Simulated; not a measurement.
# H_F in BaLiF3 (Pm-3m), charge +1

Wanted: the geometry of H_F at charge +1 in BaLiF3 (Pm-3m), and the states that it brings. We take a cell of 80 host atoms with 1 F taken out and 1 H put in.

Program: an electronic-structure code. Level of theory: plane-wave PAW DFT, r2SCAN; relaxation and single points of a defect supercell at fixed charge in a uniform background. Results are calculated unless marked as measured.

## 1. The structure

The cell holds 80 atoms: 16 Ba, 16 Li, 47 F and 1 H. Its edges and angles: a = 11.263 Å, b = 11.263 Å, c = 11.263 Å, α = 60.0°, β = 60.0°, γ = 60.0°. It derives from BaLiF3 (space group Pm-3m). Nearest the centre at fractional (0.500, 0.250, 0.750): H55 at 0.00 Å, Li14 at 1.99 Å, Li53 at 1.99 Å, F49 at 2.82 Å, F40 at 2.82 Å, F8 at 2.82 Å, F58 at 2.82 Å, Ba71 at 2.82 Å. The cell carries charge +1.

Coordinates:

```xyz
80
Lattice="0.0000 7.9639 7.9639 7.9639 0.0000 7.9639 7.9639 7.9639 0.0000" Properties=species:S:1:pos:R:3 pbc="T T T"
Ba    0.0000    0.0000    0.0000
Ba    3.9820    3.9820    3.9820
Li    1.9910    1.9910    1.9910
Li    5.9729    5.9729    5.9729
F     3.9820    1.9910    1.9910
F     0.0000    1.9910    1.9910
F     1.9910    1.9910    0.0000
F     1.9910    1.9910    3.9820
F     1.9910    0.0000    1.9910
F     1.9910    3.9820    1.9910
Ba    3.9820    3.9820    0.0000
Ba    7.9639    7.9639    3.9820
Li    5.9729    5.9729    1.9910
Li    9.9549    9.9549    5.9729
F     7.9639    5.9729    1.9910
F     3.9820    5.9729    1.9910
F     5.9729    5.9729    0.0000
F     5.9729    5.9729    3.9820
F     5.9729    3.9820    1.9910
F     5.9729    7.9639    1.9910
Ba    3.9820    0.0000    3.9820
Ba    7.9639    3.9820    7.9639
Li    5.9729    1.9910    5.9729
Li    9.9549    5.9729    9.9549
F     7.9639    1.9910    5.9729
F     3.9820    1.9910    5.9729
F     5.9729    1.9910    3.9820
F     5.9729    1.9910    7.9639
F     5.9729    0.0000    5.9729
F     5.9729    3.9820    5.9729
Ba    7.9639    3.9820    3.9820
Ba   11.9459    7.9639    7.9639
Li    9.9549    5.9729    5.9729
Li   13.9368    9.9549    9.9549
F    11.9459    5.9729    5.9729
F     7.9639    5.9729    5.9729
F     9.9549    5.9729    3.9820
F     9.9549    5.9729    7.9639
F     9.9549    3.9820    5.9729
F     9.9549    7.9639    5.9729
Ba    0.0000    3.9820    3.9820
Ba    3.9820    7.9639    7.9639
Li    1.9910    5.9729    5.9729
Li    5.9729    9.9549    9.9549
F     3.9820    5.9729    5.9729
F     0.0000    5.9729    5.9729
F     1.9910    5.9729    3.9820
F     1.9910    5.9729    7.9639
F     1.9910    3.9820    5.9729
F     1.9910    7.9639    5.9729
Ba    3.9820    7.9639    3.9820
Ba    7.9639   11.9459    7.9639
Li    5.9729    9.9549    5.9729
Li    9.9549   13.9368    9.9549
H     7.9639    9.9549    5.9729
F     3.9820    9.9549    5.9729
F     5.9729    9.9549    3.9820
F     5.9729    9.9549    7.9639
F     5.9729    7.9639    5.9729
F     5.9729   11.9459    5.9729
Ba    3.9820    3.9820    7.9639
Ba    7.9639    7.9639   11.9459
Li    5.9729    5.9729    9.9549
Li    9.9549    9.9549   13.9368
F     7.9639    5.9729    9.9549
F     3.9820    5.9729    9.9549
F     5.9729    5.9729    7.9639
F     5.9729    5.9729   11.9459
F     5.9729    3.9820    9.9549
F     5.9729    7.9639    9.9549
Ba    7.9639    7.9639    7.9639
Ba   11.9459   11.9459   11.9459
Li    9.9549    9.9549    9.9549
Li   13.9368   13.9368   13.9368
F    11.9459    9.9549    9.9549
F     7.9639    9.9549    9.9549
F     9.9549    9.9549    7.9639
F     9.9549    9.9549   11.9459
F     9.9549    7.9639    9.9549
F     9.9549   11.9459    9.9549
```

Known beforehand: the electronic dielectric constant, 2.69, and the static one, 15.66, from a response run on this crystal (DFPT, PBEsol) at that run's own cell.

The cell's shortest repeat is 11.3 Å.

The run is spin-polarised, with the moment locked to 1 μB.

## 2. Relaxing the atoms, r2SCAN

Each atom starts 0.05 Å or so off its site in a random direction: a symmetric start keeps its symmetry, and would miss off-centre moves and Jahn–Teller distortions. Forces are taken at the zone centre alone. The cell holds 1 electron fewer than the neutral one, with a uniform background that keeps it neutral on the whole. The electron count is odd, so at least one spin is unpaired; this run locks the moment at 1 μB.

Contents of qp1_M1.relax_smeared/input.yaml:

```yaml
crystal:
  lattice:
    - [0.0, 3.98195654, 3.98195654]
    - [3.98195654, 0.0, 3.98195654]
    - [3.98195654, 3.98195654, 0.0]
  atoms:
    - { symbol: Ba, position: [0.0, 0.0, 0.0] }
    - { symbol: Ba, position: [0.5, 0.5, 0.5] }
    - { symbol: Li, position: [0.25, 0.25, 0.25] }
    - { symbol: Li, position: [0.75, 0.75, 0.75] }
    - { symbol: F, position: [0.0, 0.5, 0.5] }
    - { symbol: F, position: [0.5, 0.0, 0.0] }
    - { symbol: F, position: [0.0, 0.0, 0.5] }
    - { symbol: F, position: [0.5, 0.5, 0.0] }
    - { symbol: F, position: [0.0, 0.5, 0.0] }
    - { symbol: F, position: [0.5, 0.0, 0.5] }
  supercell: [2, 2, 2]
  defects: [{ substitution: { at: 54, symbol: H } }]
total_charge: 1
basis:
  ecutwfc: 500
  xc_grid: 2
hamiltonian:
  xc: r2scan
kpoints:
  mp_grid: { grid: [1, 1, 1] }
magnetization:
  spin_polarized: true
  initial_magnetization: 1
  spin_locking: { lock_magnetization: hard }
scf:
  occupations: { method: fermi_dirac, width: 0.01 }
  max_iter: 80
output:
  forces: true
  charged_corrections: { epsilon: 2.69, static_epsilon: 15.66 }
relax:
  f_tol: 0.01
  max_steps: 80
  random_displacement: { amplitude: 0.05, seed: 3132 }
checkpoint:
  write: "../qp1_M1.relax_smeared.run"
  compress: false
  write_wavefunctions: true
  write_every: 100000
```

Launch:

```sh
dft run input.yaml --threads 4 --pin off --max-ram 7536MiB --backend cpu --events-out ev --progress --plain --runs-dir out
```

Numbers of over 12 decimals in the logs are rounded to 6 here.

The log of the run:

```text
[... repeated set-up lines and file paths are left out, and long positions are rounded to six places ...]
Warning: This run holds its total moment fixed (magnetization.spin_locking.lock_magnetization: hard) and mixes its density by anderson or broyden (scf.mixing.algorithm, typed or taken by auto). [...]
Engine: dft, x86_64-unknown-linux-gnu
Pseudopotentials: kind: paw
Pseudopotential: Ba, paw, valence charge 10, recommended cutoff 500 eV (meta_gga), Ba.paw
Pseudopotential: Li, paw, valence charge 3, recommended cutoff 500 eV (meta_gga), Li.paw
Pseudopotential: F, paw, valence charge 7, recommended cutoff 500 eV (meta_gga), F.paw
Pseudopotential: H, paw, valence charge 1, recommended cutoff 500 eV (meta_gga), H.paw
Functional definition: r2SCAN
  parameter k0 = 0.174
  parameter k1 = 0.065
  parameter a1 = 4.9479
  exchange = r2scan_x(k0 = k0, k1 = k1, a1 = a1)
  correlation = r2scan_c
Crystal: 80 atoms, lattice volume = 1010.205 Å³
Basis set: ecut = 500 eV, 25749 PW (Γ), exchange–correlation on 180×180×180 points (8 copies of the dense FFT grid, shifted against one another)
Bands: 349, of which v1, the nominal top of the filled ones, is band 269 counted from 1 (268 counted from 0)
Symmetry: 1 space group operations
k-points: 1
Non-local potential: Ba, projectors of the file, l = 0: 3, l = 1: 2, l = 2: 2, l = 3: 2
Non-local potential: Li, projectors of the file, l = 0: 3, l = 1: 2, l = 2: 1
Non-local potential: F, projectors of the file, l = 0: 2, l = 1: 2, l = 2: 1
Non-local potential: H, projectors of the file, l = 0: 2, l = 1: 1
PAW form: soft (Blöchl's): semilocal exchange-correlation on the pseudo side does not see the compensation charge
PAW frozen core: Ba, regenerated for the run's functional (the file was generated under x = pbe(κ = 0.804, μ = 0.219515), c = pbe(β = 0.066725))
PAW frozen core: F, regenerated for the run's functional (the file was generated under x = pbe(κ = 0.804, μ = 0.219515), c = pbe(β = 0.066725))
PAW one-centre angular grid: Ba, 302 points (default); XC on 160 Gauss nodes
PAW one-centre angular grid: Li, 302 points (default); XC on 327 of its mesh's 2665 points in the sphere
PAW one-centre angular grid: F, 302 points (default); XC on 160 Gauss nodes
PAW one-centre angular grid: H, 302 points (default); XC on 160 Gauss nodes
Initial density: superposition of atomic densities (chi_scale 0.1, normalization cell, long waves kept (reshape's long-wave potential 0.30 eV rms))
Starting moments: Σ|m| = 1 μB on 80 of 80 sites
Initial wavefunctions: pseudopotential atomic-orbital guess
Functional: x = r2scan, c = r2scan; τ floored in thin density (d = 2e-4 eV/Å³)
SCF iter   1: F=—  HF=-136981.275316 eV  |F-HF|=—  |Δ(HF+E_count)|=         —  Δρ=5.40e-2 (↑5.09e-2 ↓5.40e-2)  dr2=1.06e2  dr2_τ=2.20e-1  dr2_m=3.49e-1  M=1.000 μB ∫|m|=1.082 μB  β_m=1.20  ethr=3.10e-3  ⟨swp⟩=7.0  Hψ=3270  notcnv=0  defer=128
preconditioner: auto → Resta (q_TF=auto, 2.456 Å⁻¹)  ε∞=3.9  [insulator: Δε(μ)=0.077 eV  Ē_g=14.867 eV  σ=0.010 eV  W_gap=0.96  n_scr=258 (ndim 8)  ℏωp=25.4 eV  f_vac=0.000  D(μ)=4.13/eV (n_scr^D=14)  ε∞_Penn≈3.9]
spin=Collinear: Resta preconditioning applied to the charge; magnetization (m = ρ↑ − ρ↓) channel mixes plain (no charge-response kernel on spin).
SCF iter   2: F=—  HF=-136960.928639 eV  |F-HF|=—  |Δ(HF+E_count)|=    2.03e1  Δρ=2.37e-2 (↑2.13e-2 ↓2.37e-2)  dr2=2.78e1  dr2_τ=3.86e-1  dr2_m=4.50e-1  M=1.000 μB ∫|m|=1.148 μB  β_m=1.20  ethr=3.10e-3  ⟨swp⟩=3.0  Hψ=1289  notcnv=0  defer=152  κ⁻¹=1.0e0(r=1)
SCF iter   3: F=—  HF=-136956.269293 eV  |F-HF|=—  |Δ(HF+E_count)|=    4.66e0  Δρ=1.33e-2 (↑1.29e-2 ↓1.33e-2)  dr2=1.07e1  dr2_τ=4.62e-2  dr2_m=2.55e-1  M=1.000 μB ∫|m|=1.167 μB  β_m=1.20  ethr=3.10e-3  ⟨swp⟩=3.0  Hψ=1238  notcnv=0  defer=152  κ⁻¹=1.1e-1(r=2)
SCF iter   4: F=—  HF=-136955.525322 eV  |F-HF|=—  |Δ(HF+E_count)|=   7.44e-1  Δρ=1.51e-2 (↑8.95e-3 ↓1.51e-2)  dr2=5.31e0  dr2_τ=4.21e-2  dr2_m=4.64e-1  M=1.000 μB ∫|m|=1.286 μB  β_m=1.20  ethr=1.99e-3  ⟨swp⟩=2.5  Hψ=686  notcnv=0  defer=152  κ⁻¹=1.0e-1(r=3)
SCF iter   5: F=—  HF=-136955.850392 eV  |F-HF|=—  |Δ(HF+E_count)|=   3.25e-1  Δρ=9.03e-3 (↑7.19e-3 ↓9.03e-3)  dr2=3.93e0  dr2_τ=1.69e-2  dr2_m=3.36e-2  M=1.000 μB ∫|m|=1.200 μB  β_m=1.20  ethr=9.89e-4  ⟨swp⟩=3.0  Hψ=824  notcnv=0  defer=152  κ⁻¹=9.8e-3(r=4)
SCF iter   6: F=—  HF=-136955.208576 eV  |F-HF|=—  |Δ(HF+E_count)|=   6.42e-1  Δρ=5.56e-3 (↑4.22e-3 ↓5.56e-3)  dr2=1.70e0  dr2_τ=6.73e-3  dr2_m=3.94e-2  M=1.000 μB ∫|m|=1.106 μB  β_m=1.20  ethr=7.32e-4  ⟨swp⟩=3.0  Hψ=833  notcnv=0  defer=152  κ⁻¹=5.3e-3(r=5)
SCF iter   7: F=—  HF=-136954.773483 eV  |F-HF|=—  |Δ(HF+E_count)|=   4.35e-1  Δρ=2.68e-3 (↑1.89e-3 ↓2.68e-3)  dr2=4.51e-1  dr2_τ=3.14e-3  dr2_m=1.14e-2  M=1.000 μB ∫|m|=1.071 μB  β_m=1.20  ethr=3.17e-4  ⟨swp⟩=3.5  Hψ=1071  notcnv=0  defer=152  κ⁻¹=1.2e-3(r=6)
SCF iter   8: F=—  HF=-136954.762176 eV  |F-HF|=—  |Δ(HF+E_count)|=   1.13e-2  Δρ=2.11e-3 (↑1.39e-3 ↓2.11e-3)  dr2=2.95e-1  dr2_τ=1.31e-3  dr2_m=1.14e-2  M=1.000 μB ∫|m|=1.066 μB  β_m=1.20  ethr=8.40e-5  ⟨swp⟩=3.0  Hψ=959  notcnv=0  defer=152  κ⁻¹=3.2e-4(r=7)
SCF iter   9: F=—  HF=-136954.752412 eV  |F-HF|=—  |Δ(HF+E_count)|=   9.76e-3  Δρ=1.18e-3 (↑9.17e-4 ↓1.18e-3)  dr2=1.05e-1  dr2_τ=4.53e-4  dr2_m=3.75e-3  M=1.000 μB ∫|m|=1.054 μB  β_m=1.20  ethr=5.50e-5  ⟨swp⟩=4.0  Hψ=947  notcnv=0  defer=152  κ⁻¹=6.8e-5(r=8)
SCF iter  10: F=—  HF=-136954.728367 eV  |F-HF|=—  |Δ(HF+E_count)|=   2.40e-2  Δρ=6.57e-4 (↑6.57e-4 ↓6.53e-4)  dr2=2.56e-2  dr2_τ=2.86e-4  dr2_m=5.17e-4  M=1.000 μB ∫|m|=1.060 μB  β_m=1.20  ethr=1.96e-5  ⟨swp⟩=4.0  Hψ=1078  notcnv=0  defer=152  κ⁻¹=1.7e-4(r=8)
SCF iter  11: F=—  HF=-136954.728129 eV  |F-HF|=—  |Δ(HF+E_count)|=   2.38e-4  Δρ=4.09e-4 (↑4.04e-4 ↓4.09e-4)  dr2=7.57e-3  dr2_τ=1.06e-4  dr2_m=1.26e-4  M=1.000 μB ∫|m|=1.055 μB  β_m=1.20  ethr=4.76e-6  ⟨swp⟩=4.0  Hψ=951  notcnv=0  defer=152  κ⁻¹=2.1e-4(r=8)
SCF iter  12: F=—  HF=-136954.729320 eV  |F-HF|=—  |Δ(HF+E_count)|=   1.19e-3  Δρ=2.20e-4 (↑1.24e-4 ↓2.20e-4)  dr2=1.84e-3  dr2_τ=1.41e-5  dr2_m=1.44e-4  M=1.000 μB ∫|m|=1.055 μB  β_m=1.20  ethr=1.41e-6  ⟨swp⟩=2.5  Hψ=1158  notcnv=0  defer=152  κ⁻¹=3.1e-4(r=8)
SCF iter  13: F=—  HF=-136954.730416 eV  |F-HF|=—  |Δ(HF+E_count)|=   1.10e-3  Δρ=9.31e-5 (↑9.16e-5 ↓9.31e-5)  dr2=4.54e-4  dr2_τ=4.56e-6  dr2_m=9.10e-7  M=1.000 μB ∫|m|=1.055 μB  β_m=1.20  ethr=3.43e-7  ⟨swp⟩=3.0  Hψ=1174  notcnv=0  defer=152  κ⁻¹=1.0e-4(r=8)
[...]
SCF iter   2: F=—  HF=-136956.187083 eV  |F-HF|=—  |Δ(HF+E_count)|=   2.49e-3  Δρ=1.13e-4 (↑1.13e-4 ↓1.12e-4)  dr2=1.57e-4  dr2_τ=1.24e-5  dr2_m=1.73e-7  M=1.000 μB ∫|m|=1.047 μB  β_m=1.20  ethr=8.81e-8  ⟨swp⟩=2.5  Hψ=1363  notcnv=0  defer=144  κ⁻¹=1.0e0(r=1)
SCF iter   3: F=—  HF=-136956.187153 eV  |F-HF|=—  |Δ(HF+E_count)|=   7.07e-5  Δρ=6.87e-5 (↑6.79e-5 ↓6.87e-5)  dr2=5.98e-5  dr2_τ=4.16e-6  dr2_m=4.54e-8  M=1.000 μB ∫|m|=1.047 μB  β_m=1.20  ethr=2.92e-8  ⟨swp⟩=2.0  Hψ=807  notcnv=0  defer=144  κ⁻¹=5.2e-3(r=2)
SCF iter   4: F=—  HF=-136956.188724 eV  |F-HF|=—  |Δ(HF+E_count)|=   1.57e-3  Δρ=1.04e-5 (↑1.04e-5 ↓1.00e-5)  dr2=3.67e-6  dr2_τ=7.01e-8  dr2_m=1.70e-8  M=1.000 μB ∫|m|=1.047 μB  β_m=1.20  ethr=1.11e-8  ⟨swp⟩=2.0  Hψ=1075  notcnv=0  defer=144  κ⁻¹=2.0e-4(r=3)
SCF iter   5: F=—  HF=-136956.188725 eV  |F-HF|=—  |Δ(HF+E_count)|=   1.18e-6  Δρ=5.99e-6 (↑5.99e-6 ↓5.93e-6)  dr2=1.27e-6  dr2_τ=2.28e-8  dr2_m=6.12e-9  M=1.000 μB ∫|m|=1.047 μB  β_m=1.20  ethr=6.84e-10  ⟨swp⟩=2.0  Hψ=862  notcnv=0  defer=144  κ⁻¹=9.2e-5(r=4)
SCF iter   6: F=—  HF=-136956.188725 eV  |F-HF|=—  |Δ(HF+E_count)|=   2.20e-7  Δρ=2.83e-6 (↑2.66e-6 ↓2.83e-6)  dr2=1.37e-7  dr2_τ=7.62e-9  dr2_m=2.41e-9  M=1.000 μB ∫|m|=1.047 μB  β_m=1.20  ethr=2.36e-10  ⟨swp⟩=2.0  Hψ=1085  notcnv=0  defer=144  κ⁻¹=1.5e-5(r=5)
SCF iter   7: F=-136956.188725 eV  HF=-136956.188725 eV  |F-HF|=3.21e-8  |Δ(HF+E_count)|=   1.08e-7  Δρ=1.34e-6 (↑1.34e-6 ↓1.31e-6)  dr2=2.42e-8  dr2_τ=1.34e-9  dr2_m=3.10e-10  M=1.000 μB ∫|m|=1.047 μB  ethr=1.86e-11  ⟨swp⟩=3.0  Hψ=1780  notcnv=0
SCF 6 converged in 7 iterations: F = -136956.188725 eV  dr2 = 2.42e-8
relax step   6: F+E_penalty+E_count = -136956.18872506 eV  Δ(F+E_penalty+E_count) = -3.576e-4 eV  max|allowed force component| = 6.446e-3 eV/Å  Δτ_max = 0.0058 Å  (7 SCF iters, accepted)
NSCF: frozen V_eff on 1 k-points
the band table was solved once a step of the walk had ended and its energy, with any forces and stress, was formed, with the checks that follow a solve (2815 applications of the Hamiltonian). They found nothing against the state; [...]
iter 1 solved again at ethr=4.52e-12 eV; its pass at ethr=3.10e-3 eV (dr2=2.43e-8 eV) is discarded
SCF iter   1: F=—  HF=-136956.188725 eV  |F-HF|=—  |Δ(HF+E_count)|=         —  Δρ=1.34e-6 (↑1.34e-6 ↓1.31e-6)  dr2=2.42e-8  dr2_τ=1.34e-9  dr2_m=3.10e-10  M=1.000 μB ∫|m|=1.047 μB  β_m=1.20  ethr=4.52e-12  ⟨swp⟩=1.0  Hψ=1942  notcnv=0
SCF iter   2: F=-136956.188725 eV  HF=-136956.188725 eV  |F-HF|=1.22e-8  |Δ(HF+E_count)|=   2.30e-8  Δρ=9.59e-7 (↑9.52e-7 ↓9.59e-7)  dr2=1.37e-8  dr2_τ=7.08e-10  dr2_m=9.01e-12  M=1.000 μB ∫|m|=1.047 μB  ethr=4.51e-12  ⟨swp⟩=2.5  Hψ=1250  notcnv=0
SCF 7 converged in 2 iterations: F = -136956.188725 eV  dr2 = 1.37e-8
NSCF: frozen V_eff on 1 k-points
the band table was solved once a step of the walk had ended and its energy, with any forces and stress, was formed, with the checks that follow a solve (2195 applications of the Hamiltonian). They found nothing against the state; [...]
SCF converged after 2 iterations
Stability not checked: this state was not tested for a lower state beside it, because the mixer in use, unlike msr1, does not test its closes by its own steps (another_mixer; see scf.mixing.algorithm and scf.lower_state_search)
Magnetization: 1.0000 μB (269.0000 up, 268.0000 down)
Absolute magnetization: 1.0472 μB (∫|ρ↑−ρ↓|, with the PAW one-centre terms)
Spin contamination: 0.0020 ħ² per cell (⟨S²⟩ above its minimum at these occupations)
Per-site moments (μB) at R_I (Å): [(4.6078650466894255e-6, 1.148876), (5.0659622573987254e-5, 1.152944), (7.859742072717411e-5, 0.815137), [... 77 left out ...]
Free energy (F): -136956.188725 eV
Harris-Foulkes:  -136956.188725 eV  (|F-HF|=1.22e-8)
Internal energy: -136956.188725 eV  (E = F + TS)
E sigma→0 (E₀):  -136956.188725 eV
Fermi energy:    5.987770 (↑ 8.112884, ↓ 5.984791) eV
--- Per-component energies (eV) ---
  E_band       = -2795.538743
  E_kinetic    = 12918.066889
  E_local      = -30523.182795  (includes V_loc(G=0)·N_el)
  E_nonlocal   = 3777.183360
  E_hartree    = 11367.501608
  E_xc         = -6476.242930
  E_vxc        = -8158.860137  (∫ρ·V_xc dr)
  E_paw        = -93914.627302  (= ΣΔE_a)
  E_vpaw       = -4079.021254  (= ΣTr[D̂ρ^β])
  E_aug_tail   = 0.049813  (compensation charges beyond the density's cutoff)
  E_vtau       = 535.221741  (kinetic-family band-sum trace: ∫τ·v_τ [+ j·A + Jᵃ·Aᵃ] dr)
  E_ewald      = -34104.588622
  E_core_change = -0.348747  (= ΣΔE_core)
  E_smearing   = -0.000000  (= −TS)
  E_closure    = -0.000000  (closes the sum)
  E_deformation_potential = 17.935380  (in the stress; not in F)
  Σ components = -136956.188725   (vs F -136956.188725, Δ=0.00e0)
--- Forces (eV/Å), atoms counted from 1 ---
  atom   1  Ba    -0.00016551     0.00257350    -0.00271450
  atom   2  Ba     0.00325344     0.00093094    -0.00060808
  [... 5 atoms left out ...]
  atom   8  F     -0.00108734    -0.00037451     0.00175381
  [... 5 atoms left out ...]
  atom  14  Li     0.00583696     0.00017944     0.00044869
  [... 25 atoms left out ...]
  atom  40  F     -0.00142160     0.00226711    -0.00046214
  [... 8 atoms left out ...]
  atom  49  F     -0.00122506    -0.00175748    -0.00020102
  [... 2 atoms left out ...]
  atom  52  Ba    -0.00004579    -0.00024018     0.00004397
  atom  53  Li    -0.00643002     0.00024811     0.00027651
  [... 1 atom left out ...]
  atom  55  H      0.00014152    -0.00011568    -0.00007435
  [... 2 atoms left out ...]
  atom  58  F      0.00152009    -0.00021762    -0.00167452
  [... 12 atoms left out ...]
  atom  71  Ba     0.00006145     0.00025425     0.00046174
  [... 5 atoms left out ...]
  atom  77  F     -0.00163848    -0.00006334    -0.00179287
  [... 3 atoms left out ...]
  max |Σ_I F_I| component: 3.71e-3 eV/Å
--- Charged-cell corrections in eV (Makov–Payne, q = +1.000 e, ε = 15.660) ---
  F (periodic)     = -136956.188725  (uncorrected; the corrections below are reported, never added to it)
  E_corr1          = +0.132343  (monopole, q²α_M/2εL)
  F Makov-Payne    = -136956.056382  (F + E_corr1; no measured alignment; for a localised charge, not one spread in a band: unchecked)
  no potential alignment in this run, which stands beside a crystal: run the host's input off dft write-host-input, and read the two finished runs by dft place-levels (neither reads a slab, a wire or a sheet, whose cell leaves a vacuum)
--- Band table (eV) ---
  k-point 0 ↑: bands = ["-37.5548", "-37.5546", "-37.3884", "-37.3877", [... 341 left out ...] "16.7291", "16.7991", "16.8037", "16.8606"]
  k-point 0 ↓: bands = ["-37.5546", "-37.5544", "-37.3884", "-37.3877", [... 341 left out ...] "16.7780", "16.7982", "16.8043", "16.9139"]
--- Relaxed structure (6 steps of the walk, 6 accepted, 0 SCFs on fresh bases) ---
  F+E_penalty+E_count = -136956.18872506 eV   max|allowed force component| = 6.446e-3 eV/Å
  atoms:
    - { symbol: Ba, position: [0.000268, -0.002818, 0.002596] }
    - { symbol: Ba, position: [0.249585, 0.249586, 0.251550] }
    [... 5 atoms left out ...]
    - { symbol: F, position: [0.261402, 0.246678, -0.011236] }
    [... 5 atoms left out ...]
    - { symbol: Li, position: [0.363944, 0.386212, 0.886204] }
    [... 25 atoms left out ...]
    - { symbol: F, position: [0.261380, 0.488793, 0.746669] }
    [... 8 atoms left out ...]
    - { symbol: F, position: [0.503489, 0.246686, -0.011243] }
    [... 2 atoms left out ...]
    - { symbol: Ba, position: [0.760911, 0.249884, 0.749887] }
    - { symbol: Li, position: [0.636582, 0.113578, 0.613575] }
    [... 1 atom left out ...]
    - { symbol: H, position: [0.500298, 0.249901, 0.749885] }
    [... 2 atoms left out ...]
    - { symbol: F, position: [0.739166, 0.253087, 0.511006] }
    [... 12 atoms left out ...]
    - { symbol: Ba, position: [0.500258, 0.510524, 0.489249] }
    [... 5 atoms left out ...]
    - { symbol: F, position: [0.503468, 0.488790, 0.746682] }
    [... 3 atoms left out ...]
```

The job ended after 2.3 min (4 threads of Intel Xeon 6975P-C (Granite Rapids), shared host; peak memory 3.5 GiB; 8.5 min of CPU time).

The steps of the relaxation:

```csv
step,energy less that of the first step (eV),largest force component (eV/Å)
1,0.0000,1.4822
2,-1.1073,0.7008
3,-1.4029,0.2845
4,-1.4565,0.0514
5,-1.4579,0.0148
6,-1.4583,0.0064
```

The atoms that moved most (Å, from the sites as typed, ahead of the random displacement, the mean shift of all atoms taken out):

```csv
atom,dx,dy,dz,length
Li14,0.180,0.000,0.000,0.180
Li53,-0.180,0.000,0.000,0.180
F8,-0.114,0.000,0.063,0.130
F57,0.114,0.000,0.063,0.130
F49,-0.114,-0.063,0.000,0.130
F59,0.114,0.063,0.000,0.130
F58,0.114,0.000,-0.063,0.130
F40,-0.114,0.063,0.000,0.130
```

The largest force component ends at 0.0064 eV/Å, within the tolerance of 0.01 eV/Å. The energy fell by 1.46 eV, counted from the randomly displaced start.

Neighbours of H55 at the end:

| atom | distance (Å) |
| --- | --- |
| Li14 | 2.171 |
| Li53 | 2.171 |
| F49 | 2.690 |
| F77 | 2.691 |
| F58 | 2.691 |
| F8 | 2.691 |
| F60 | 2.691 |
| F57 | 2.691 |
| F40 | 2.691 |
| F59 | 2.691 |

[end of part 1 of 2]

[Logs are printed without paths, hosts, clocks, repeated set-up lines and the standing remarks that a program may print on its own settings, such as how far it seeks lower states.]

[Hosts, paths, dates, database ids (printed as entryN), source tags and the programs' standing remarks are cut or masked in the printed files.]

[A defect's name tells the site on which it was built; relaxed atoms can leave that site.]

[For some hosts the program warned that the k-mesh of the response run may be too coarse for force constants and the static dielectric constant; such warnings are not shown here.]
